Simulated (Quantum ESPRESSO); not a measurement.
# EuO: parallel and opposed starts, part 2 of 2

Aim: find out which collinear order of EuO costs least.

Quantum ESPRESSO 7.5; PBE with U = 6 eV on Eu f (atomic projectors); plane waves with SSSP 1.3 efficiency PBE potentials, no spin-orbit coupling.

So far, largest spin moment in the atom's sphere (μB): step 2 (run 1 (ferro +)) 6.73.

## (3) Run 2, typed as antiferro q=(0,1/2,1/2) +−

This order needs a doubled cell of 4 atoms. The wavevector q is in fractions of the reciprocal vectors of the crystal's primitive cell, as the cells of these inputs are built from it; moments change sign between cells as cos(2π q·R).

pw.in

```
&CONTROL
  calculation = 'scf'
  prefix = 'pwscf'
  outdir = './tmp'
  pseudo_dir = './pseudo'
  disk_io = 'nowf'
/
&SYSTEM
  ibrav = 0
  celldm(1) = 8
  nat = 4
  ntyp = 3
  ecutwfc = 55
  ecutrho = 440
  nbnd = 32
  occupations = 'smearing'
  smearing = 'fd'
  degauss = 0.00367493
  nspin = 2
  starting_magnetization(1) = 0.4118
  starting_magnetization(2) = -0.4118
  starting_magnetization(3) = 0
/
&ELECTRONS
  conv_thr = 8d-09
  electron_maxstep = 150
  mixing_beta = 0.3
/
ATOMIC_SPECIES
Eu1   151.9640 Eu.paw.z_17.atompaw.wentzcovitch.v1.2.upf
Eu2   151.9640 Eu.paw.z_17.atompaw.wentzcovitch.v1.2.upf
O      15.9990 O.pbe-n-kjpaw_psl.0.1.UPF
CELL_PARAMETERS alat
   0.0000000000000    0.6075351382789    0.6075351382789
   1.2150702765578    0.0000000000000    1.2150702765578
   1.2150702765578    0.6075351382789    0.6075351382789
ATOMIC_POSITIONS crystal
Eu1     0.0000000000    0.0000000000    0.0000000000
Eu2     0.0000000000    0.5000000000    0.0000000000
O       0.5000000000    0.0000000000    0.5000000000
O       0.5000000000    0.5000000000    0.5000000000
K_POINTS automatic
8 4 8 0 0 0
HUBBARD {atomic}
U Eu1-4f 6.0000
U Eu2-4f 6.0000
```

Started as:

```console
$ OMP_NUM_THREADS=1 mpirun -n 4 pw.x -nk 4 -in pw.in > pw.out
```

The program printed:

```text
[banner, memory and clock lines left out]
Program PWSCF v.7.5 starts

     file Eu.paw.z_17.atompaw.wentzcovitch.v1.2.upf: wavefunction(s)  6S 0P 5D 0D 4F 0F renormalized
     file Eu.paw.z_17.atompaw.wentzcovitch.v1.2.upf: wavefunction(s)  6S 0P 5D 0D 4F 0F renormalized
     file O.pbe-n-kjpaw_psl.0.1.UPF: wavefunction(s)  2P renormalized
     Message from routine setup:
     using ibrav=0 with symmetry is DISCOURAGED, use correct ibrav instead

     bravais-lattice index     =            0
     lattice parameter (alat)  =       8.0000  a.u.
     unit-cell volume          =     459.2447 (a.u.)^3
     number of atoms/cell      =            4
     number of atomic types    =            3
     number of electrons       =        46.00
     number of Kohn-Sham states=           32
     kinetic-energy cutoff     =      55.0000  Ry
     charge density cutoff     =     440.0000  Ry
     scf convergence threshold =      8.0E-09
     mixing beta               =       0.3000
     number of iterations used =            8  plain     mixing
     Exchange-correlation= SLA  PW   PBX  PBC
                           (   1   4   3   4   0   0   0)
     Hubbard projectors: atomic
     Hubbard parameters of DFT+U (Dudarev formulation) in eV:
     U(Eu1-4f) =  6.0000
     U(Eu2-4f) =  6.0000

     Internal variables: lda_plus_u =T, lda_plus_u_kind = 0

     Internal variables: orbital_resolved =F, hub_pot_fix =F, apply_U = F

     celldm(1)=   8.000000  celldm(2)=   0.000000  celldm(3)=   0.000000
     celldm(4)=   0.000000  celldm(5)=   0.000000  celldm(6)=   0.000000

     crystal axes: (cart. coord. in units of alat)
               a(1) = (   0.000000   0.607535   0.607535 )
               a(2) = (   1.215070   0.000000   1.215070 )
               a(3) = (   1.215070   0.607535   0.607535 )

     reciprocal axes: (cart. coord. in units 2 pi/alat)
               b(1) = ( -0.822998  0.822998  0.822998 )
               b(2) = ( -0.000000 -0.822998  0.822998 )
               b(3) = (  0.822998  0.822998 -0.822998 )

     PseudoPot. # 1 for Eu read from file:
     Eu.paw.z_17.atompaw.wentzcovitch.v1.2.upf
     Pseudo is Projector augmented-wave + core cor, Zval = 17.0

     PseudoPot. # 2 for Eu read from file:
     Eu.paw.z_17.atompaw.wentzcovitch.v1.2.upf
     Pseudo is Projector augmented-wave + core cor, Zval = 17.0

     PseudoPot. # 3 for O  read from file:
     O.pbe-n-kjpaw_psl.0.1.UPF
     Pseudo is Projector augmented-wave + core cor, Zval =  6.0

     atomic species   valence    mass     pseudopotential
     Eu1              17.00   151.96400     Eu( 1.00)
     Eu2              17.00   151.96400     Eu( 1.00)
     O                 6.00    15.99900     O ( 1.00)

     Starting magnetic structure
     atomic species   magnetization
     Eu1             0.412
     Eu2            -0.412
     O               0.000

     16 Sym. Ops., with inversion, found

   Cartesian axes

     site n.     atom                  positions (alat units)
         1        Eu1    tau(   1) = (   0.0000000   0.0000000   0.0000000  )
         2        Eu2    tau(   2) = (   0.6075351   0.0000000   0.6075351  )
         3        O      tau(   3) = (   0.6075351   0.6075351   0.6075351  )
         4        O      tau(   4) = (   1.2150703   0.6075351   1.2150703  )

     number of k points=    39  Fermi-Dirac smearing, width (Ry)=  0.0037
                       cart. coord. in units 2pi/alat
        k(    1) = (   0.0000000   0.0000000   0.0000000), wk =   0.0039062
        k(    2) = (   0.1028747   0.1028747  -0.1028747), wk =   0.0312500
        k(    3) = (   0.2057494   0.2057494  -0.2057494), wk =   0.0312500
        k(    4) = (   0.3086241   0.3086241  -0.3086241), wk =   0.0312500
        k(    5) = (  -0.4114988  -0.4114988   0.4114988), wk =   0.0078125
        [... 34 further k-points ...]

     Dense  grid:    71657 G-vectors     FFT dimensions: (  45,  96,  80)

     Smooth grid:    25313 G-vectors     FFT dimensions: (  36,  72,  60)

     Generating pointlists ...
     new r_m :   0.2506 (alat units)  2.0049 (a.u.) for type    1
     new r_m :   0.2506 (alat units)  2.0049 (a.u.) for type    2
     new r_m :   0.2506 (alat units)  2.0049 (a.u.) for type    3

     Initial potential from superposition of free atoms

     starting charge      45.9906, renormalised to      46.0000

     STARTING HUBBARD OCCUPATIONS:

     =================== HUBBARD OCCUPATIONS ===================
     ------------------------ ATOM    1 ------------------------
     Tr[ns(  1)] (up, down, total) =   6.00000  0.00000  6.00000
     Atomic magnetic moment for atom   1 =   6.00000
     [... lines left out ...]
     ------------------------ ATOM    2 ------------------------
     Tr[ns(  2)] (up, down, total) =   0.00000  6.00000  6.00000
     Atomic magnetic moment for atom   2 =  -6.00000
     [... lines left out ...]
     Number of occupied Hubbard levels =   12.0000

     Atomic wfc used for Hubbard projectors are NOT orthogonalized

     Starting wfcs are   72 randomized atomic wfcs
     Checking if some PAW data can be deallocated...

     Self-consistent Calculation

     iteration #  1     ecut=    55.00 Ry     beta= 0.30
     Davidson diagonalization with overlap
     ethr =  1.00E-02,  avg # of iterations =  1.6

     =================== HUBBARD OCCUPATIONS ===================
     ------------------------ ATOM    1 ------------------------
     Tr[ns(  1)] (up, down, total) =   6.99649  0.02346  7.01995
     Atomic magnetic moment for atom   1 =   6.97303
     [... lines left out ...]
     ------------------------ ATOM    2 ------------------------
     Tr[ns(  2)] (up, down, total) =   0.02326  6.99514  7.01840
     Atomic magnetic moment for atom   2 =  -6.97188
     [... lines left out ...]
     Number of occupied Hubbard levels =   14.0384

     total energy              =   -1368.45576343 Ry
     estimated scf accuracy    <       1.58912932 Ry

     total magnetization       =     0.00 Bohr mag/cell
     absolute magnetization    =    14.16 Bohr mag/cell

     iteration #  2     ecut=    55.00 Ry     beta= 0.30
     Davidson diagonalization with overlap
     ethr =  3.45E-03,  avg # of iterations =  3.4

     total energy              =   -1368.73703009 Ry
     estimated scf accuracy    <       0.26168052 Ry

     total magnetization       =     0.00 Bohr mag/cell
     absolute magnetization    =    14.23 Bohr mag/cell

     [... further iterations left out ...]

     iteration # 11     ecut=    55.00 Ry     beta= 0.30
     Davidson diagonalization with overlap
     ethr =  1.42E-09,  avg # of iterations =  3.4

     total energy              =   -1368.84833477 Ry
     estimated scf accuracy    <       0.00000001 Ry

     total magnetization       =     0.00 Bohr mag/cell
     absolute magnetization    =    14.01 Bohr mag/cell

     iteration # 12     ecut=    55.00 Ry     beta= 0.30
     Davidson diagonalization with overlap
     ethr =  3.04E-11,  avg # of iterations =  7.7

     Magnetic moment per site  (integrated on atomic sphere of radius R)
     atom   1 (R=0.251)  charge= 13.8765  magn=  6.7114
     atom   2 (R=0.251)  charge= 13.8764  magn= -6.7114
     atom   3 (R=0.251)  charge=  6.4930  magn=  0.0315
     atom   4 (R=0.251)  charge=  6.4930  magn= -0.0315

     End of self-consistent calculation

     =================== HUBBARD OCCUPATIONS ===================
     ------------------------ ATOM    1 ------------------------
     Tr[ns(  1)] (up, down, total) =   6.91283  0.02297  6.93580
     Atomic magnetic moment for atom   1 =   6.88986
     [... lines left out ...]
     ------------------------ ATOM    2 ------------------------
     Tr[ns(  2)] (up, down, total) =   0.02297  6.91283  6.93580
     Atomic magnetic moment for atom   2 =  -6.88985
     [... lines left out ...]
     Number of occupied Hubbard levels =   13.8716

     [... lines left out ...]
     the Fermi energy is    13.3105 ev

!    total energy              =   -1368.84833480 Ry
     total all-electron energy =     -1586.542120 Ry
     estimated scf accuracy    <          7.5E-09 Ry
     smearing contrib. (-TS)   =      -0.00003054 Ry
     internal energy E=F+TS    =   -1368.84830426 Ry

     The total energy is F=E-TS. E is the sum of the following terms:
     one-electron contribution =    -134.25462685 Ry
     hartree contribution      =     108.18526175 Ry
     xc contribution           =     -57.98133227 Ry
     ewald contribution        =    -352.32235444 Ry
     Hubbard energy            =       0.04801167 Ry
     one-center paw contrib.   =    -932.52326413 Ry

     total magnetization       =     0.00 Bohr mag/cell
     absolute magnetization    =    14.01 Bohr mag/cell

     convergence has been achieved in  12 iterations
```

Wall time 84 s (4 MPI ranks of Intel Xeon 6975P-C (Granite Rapids), shared host); peak memory 1.4 GiB.

Spin moment in the atom's sphere by atom:

```
atom  spin moment in the atom's sphere (μB)
 Eu1                                   6.71
 Eu2                                  -6.71
  O3                                   0.03
  O4                                  -0.03
```

Read from the output:

| Item | Value |
| --- | --- |
| smearing term TS | 4.15e-4 eV |
| magnetization | 0 μB |
| absolute magnetization | 14.01 μB |
| final state | antiferromagnetic |

## (4) Run 3, typed as antiferro q=(0,0,1/2) +−

This order needs a doubled cell of 4 atoms.

Changes to pw.in since step 3:

```diff
@@ -34,11 +34,11 @@
    0.0000000000000    0.6075351382789    0.6075351382789
-   1.2150702765578    0.0000000000000    1.2150702765578
-   1.2150702765578    0.6075351382789    0.6075351382789
+   0.6075351382789    0.0000000000000    0.6075351382789
+   1.2150702765578    1.2150702765578    0.0000000000000
 ATOMIC_POSITIONS crystal
 Eu1     0.0000000000    0.0000000000    0.0000000000
-Eu2     0.0000000000    0.5000000000    0.0000000000
-O       0.5000000000    0.0000000000    0.5000000000
-O       0.5000000000    0.5000000000    0.5000000000
+Eu2     0.0000000000    0.0000000000    0.5000000000
+O       0.5000000000    0.5000000000    0.2500000000
+O       0.5000000000    0.5000000000    0.7500000000
 K_POINTS automatic
-8 4 8 0 0 0
+8 8 4 0 0 0
 HUBBARD {atomic}
```

The program printed:

```text
     [... lines left out ...]
Program PWSCF v.7.5 starts
     [... lines left out ...]
     number of atoms/cell      =            4
     [... lines left out ...]
     number of electrons       =        46.00
     number of Kohn-Sham states=           32
     kinetic-energy cutoff     =      55.0000  Ry
     charge density cutoff     =     440.0000  Ry
     scf convergence threshold =      8.0E-09
     [... lines left out ...]
     12 Sym. Ops., with inversion, found
     [... lines left out ...]
     number of k points=    35  Fermi-Dirac smearing, width (Ry)=  0.0037
     [... lines left out ...]
     iteration # 12     ecut=    55.00 Ry     beta= 0.30
     [... lines left out ...]
     Magnetic moment per site  (integrated on atomic sphere of radius R)
     atom   1 (R=0.251)  charge= 13.8769  magn=  6.7166
     atom   2 (R=0.251)  charge= 13.8769  magn= -6.7166
     atom   3 (R=0.251)  charge=  6.4932  magn= -0.0000
     atom   4 (R=0.251)  charge=  6.4932  magn= -0.0000
     [... lines left out ...]
     Tr[ns(  1)] (up, down, total) =   6.91373  0.02271  6.93643
     [... lines left out ...]
     Tr[ns(  2)] (up, down, total) =   0.02271  6.91373  6.93643
     [... lines left out ...]
     the Fermi energy is    13.2537 ev
!    total energy              =   -1368.84842387 Ry
     [... lines left out ...]
     estimated scf accuracy    <          4.7E-09 Ry
     smearing contrib. (-TS)   =      -0.00001218 Ry
     [... lines left out ...]
     total magnetization       =    -0.00 Bohr mag/cell
     absolute magnetization    =    14.03 Bohr mag/cell
     convergence has been achieved in  12 iterations
```

It took 59 s on 4 MPI ranks; peak memory 1.3 GiB.

Spin moment in the atom's sphere by atom:

| atom | spin moment in the atom's sphere (μB) |
| --- | --- |
| Eu1 | 6.72 |
| Eu2 | -6.72 |
| O3 | 0.00 |
| O4 | 0.00 |

This step gave:

| Item | Value |
| --- | --- |
| smearing term TS | 1.66e-4 eV |
| magnetization | 0 μB |
| absolute magnetization | 14.03 μB |
| final state | antiferromagnetic |

## (5) Run 4, typed as no spin polarisation

pw.in

```
&CONTROL
  calculation = 'scf'
  prefix = 'pwscf'
  outdir = './tmp'
  pseudo_dir = './pseudo'
  disk_io = 'nowf'
/
&SYSTEM
  ibrav = 0
  celldm(1) = 8
  nat = 2
  ntyp = 2
  ecutwfc = 55
  ecutrho = 440
  nbnd = 18
  occupations = 'smearing'
  smearing = 'fd'
  degauss = 0.00367493
/
&ELECTRONS
  conv_thr = 4d-09
  electron_maxstep = 150
  mixing_beta = 0.3
/
ATOMIC_SPECIES
Eu    151.9640 Eu.paw.z_17.atompaw.wentzcovitch.v1.2.upf
O      15.9990 O.pbe-n-kjpaw_psl.0.1.UPF
CELL_PARAMETERS alat
   0.0000000000000    0.6075351382789    0.6075351382789
   0.6075351382789    0.0000000000000    0.6075351382789
   0.6075351382789    0.6075351382789    0.0000000000000
ATOMIC_POSITIONS crystal
Eu      0.0000000000    0.0000000000    0.0000000000
O       0.5000000000    0.5000000000    0.5000000000
K_POINTS automatic
8 8 8 0 0 0
HUBBARD {atomic}
U Eu-4f 6.0000
```

The program printed:

```text
     [... lines left out ...]
Program PWSCF v.7.5 starts
     [... lines left out ...]
     number of atoms/cell      =            2
     [... lines left out ...]
     number of electrons       =        23.00
     number of Kohn-Sham states=           18
     kinetic-energy cutoff     =      55.0000  Ry
     charge density cutoff     =     440.0000  Ry
     scf convergence threshold =      4.0E-09
     [... lines left out ...]
     48 Sym. Ops., with inversion, found
     [... lines left out ...]
     number of k points=    29  Fermi-Dirac smearing, width (Ry)=  0.0037
     [... lines left out ...]
     iteration #150     ecut=    55.00 Ry     beta= 0.30
     [... lines left out ...]
     estimated scf accuracy    <       0.12314387 Ry
     [... lines left out ...]
     convergence NOT achieved after 150 iterations: stopping
[key lines of the parts left out:]
total energy              =    -683.43509957 Ry
```

It took 91 s on 4 MPI ranks; peak memory 0.65 GiB.

Residual by cycle:

cycle, log10 residual and a bar from the least value:
```
        1        0.8 ##############################
       15       -0.1 ################
       28        0.4 #######################
       42       -1.2 
       55       -0.6 ##########
       69       -0.3 #############
       82        0.3 #######################
       96        0.5 #########################
      109        0.2 #####################
      123        0.2 #####################
      136        0.0 #################
      150        0.2 #####################
```

The run stopped without converging, so none of its numbers is a property of the system.

After 150 cycles the residual stands at 1.7, against 0.065 at cycle 76 and a least value of 0.0023. The cap of 150 cycles in the input ended the loop.

## (6) Ranking

An order is kept where moments of 0.15 μB or more survive with the typed signs; meshes match where a doubled cell samples the same k points as the first cell.

Orders:

| start | final state | typed order kept | energy over the lowest (meV a seeded atom) | largest site moment (μB) | net moment (μB a cell of the first run) | mesh matched | CPU time (s) |
| --- | --- | --- | --- | --- | --- | --- | --- |
| ferro + | ferromagnetic | yes | 0 | 6.727 | 7 | yes | 67.69 |
| antiferro q=(0,1/2,1/2) +- | antiferromagnetic | yes | 30.42 | 6.711 | 0 | yes | 333.1 |
| antiferro q=(0,0,1/2) +- | antiferromagnetic | yes | 29.82 | 6.717 | 0 | yes | 236.9 |

## (7) Couplings from the energies

E = −Σ J e·e over ordered pairs of unit vectors, so each pair counts twice. As many shells are taken as there are differences of energy, so the couplings are solved for and no residual tests the model; further shells are folded in, and shells whose pairs keep their relative signs in all orders cancel and are not probed. Couplings from the energies:

```
 pair  distance (Å)  neighbours an atom  J (meV)
Eu-Eu         3.637                  12    1.902
Eu-Eu         5.144                   6   0.5833
```

## (8) Occupations of the corrected shells in the lowest state

Occupations of the Hubbard shells:

```
block  type  shell  spin  electrons                         occupation numbers
    1    Eu     4f    up        6.9  0.981 0.983 0.983 0.983 0.990 0.990 0.990
    1    Eu     4f  down     0.0223  0.000 0.002 0.002 0.002 0.005 0.005 0.005
```

## (9) Summary of results

| Quantity | Value |
| --- | --- |
| lowest state found | ferromagnetic (from ferro +) |
| largest site moment | 6.73 μB |
| next state with moments | antiferromagnetic, 29.8 meV a seeded atom higher |
| J of the weightiest shell (Eu-Eu, 3.64 Å; E = −Σ J e·e, ordered pairs) | 1.90 meV |

In words: The largest moment changes by 0.23 % between the kept orders, as for well localised moments. This is the lowest of 3 collinear or spinless starts, no proof of the ground state. 1 further start did not converge. The 4f shell is half filled, so the spin-only picture is fair.

[Logs and program files are shortened in this print: banners, set-up blocks, solver, clock and traceback lines can be left out without a mark of their own.]

[Logs are printed without paths, hosts, clocks, repeated set-up lines and the standing remarks that a program may print on its own settings, such as how far it seeks lower states.]

[Hosts, paths, dates, database ids (printed as entryN), source tags and the programs' standing remarks are cut or masked in the printed files.]

[Where a cell is said to come from a database of computed structures, the database is the Materials Project.]
